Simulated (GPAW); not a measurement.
Consider B on a As site (antisite) in BAs.

```xyz
16
Lattice="0.0000 4.7770 4.7770 4.7770 0.0000 4.7770 4.7770 4.7770 0.0000" Properties=species:S:1:pos:R:3 pbc="T T T"
B     3.5827    3.5827    3.5827
As    5.9712    5.9712    3.5909
As    5.9712    3.5909    5.9712
As    3.5909    5.9712    5.9712
As    8.3516    5.9713    5.9713
As    5.9713    8.3516    5.9713
As    5.9713    5.9713    8.3516
As    8.3598    8.3598    8.3598
B     0.0052    0.0052    0.0052
B     2.3833    2.3833    0.0052
B     2.3833    0.0052    2.3833
B     0.0052    2.3833    2.3833
B     4.6590    2.5065    2.5065
B     2.5065    4.6590    2.5065
B     2.5065    2.5065    4.6590
B     4.6590    4.6590    4.6590
```

Absorber: atom 14, with 1 B at 1.86 Å and 3 As at 2.14 Å (distorted tetrahedral; 1.9 Å from the defect atom). Method: GPAW, PBE, excited-electron core hole (neutral cell), 16-atom cell with 6.8 Å between holes, 5×5×5 k points, dipole transitions, Gaussian full width 0.9 eV up to 4 eV, rising linearly to 3.5 eV at 25 eV.

**Question.** Where do the maxima of the B K edge fall?

Main maxima up to 24 eV above the zero (height): 2.5 eV (2.29), 4.2 eV (2.67), 9.3 eV (1.41), 15.0 eV (0.85) and 22.8 eV (0.64). A K edge sees empty p states on the absorber. The total-energy difference is 193.03 eV. One term is added: -5.59 eV, since the hole is spin-paired here and a spin-polarised one costs that much less in the free atom (computed apart). The photon energy is then 187.44 eV. The functional leaves an error of a few eV in such absolute values.

The B K spectrum (energy from the lowest empty level; intensity scaled to a mean of 1 over the first 20 eV):

| E (eV) | intensity |
| --- | --- |
| -2.0 | 0.00 |
| -1.0 | 0.00 |
| 0.0 | 0.12 |
| 1.0 | 0.14 |
| 2.0 | 1.67 |
| 3.0 | 2.10 |
| 4.0 | 2.57 |
| 5.0 | 1.60 |
| 6.0 | 1.00 |
| 7.0 | 0.79 |
| 8.0 | 0.77 |
| 9.0 | 1.35 |
| 10.0 | 1.23 |
| 11.0 | 0.96 |
| 12.0 | 0.89 |
| 13.0 | 0.82 |
| 14.0 | 0.79 |
| 15.0 | 0.85 |
| 16.0 | 0.71 |
| 17.0 | 0.49 |
| 18.0 | 0.38 |
| 19.0 | 0.41 |
| 20.0 | 0.48 |
| 21.0 | 0.57 |
| 22.0 | 0.63 |
| 23.0 | 0.64 |
| 24.0 | 0.62 |

The cell shows no gap over 0.35 eV; the host's own band filling, the defect's levels or the functional may be the cause. In so small a cell the defects form an ordered array, and no site is far from one. The mesh is coarse (0.23 Å⁻¹ between points), so small maxima may be mesh ripples.

Run times and hardware (GPAW, PBE, B9As7, 16 atoms, cutoff 400 eV), all on 4 MPI ranks of Arm Neoverse V1, shared host:

| run | k-mesh | spectrum's k-mesh | empty bands | core hole | wall time |
| --- | --- | --- | --- | --- | --- |
| SCF | 5×5×5 | – | – | – | 28 s |
| core-level spectrum | 4×4×4 | 5×5×5 | 104 | XCH | 2.8 min |

[Banner, clock and machine lines of the logs are left out without a mark of their own.]

[Logs are printed without paths, hosts, clocks, repeated set-up lines and the standing remarks that a program may print on its own settings, such as how far it seeks lower states.]

[Hosts, paths, dates, database ids (printed as entryN), source tags and the programs' standing remarks are cut or masked in the printed files.]

[Lists of maxima count a maximum above −3 eV only where it reaches 4 % of the highest in the window and stands out from its surroundings by 2 % of it (1.5 % where it reaches 55 %); shoulders and weaker maxima are passed over, and of the rest the first, up to two pre-edge ones and the few strongest are named.]
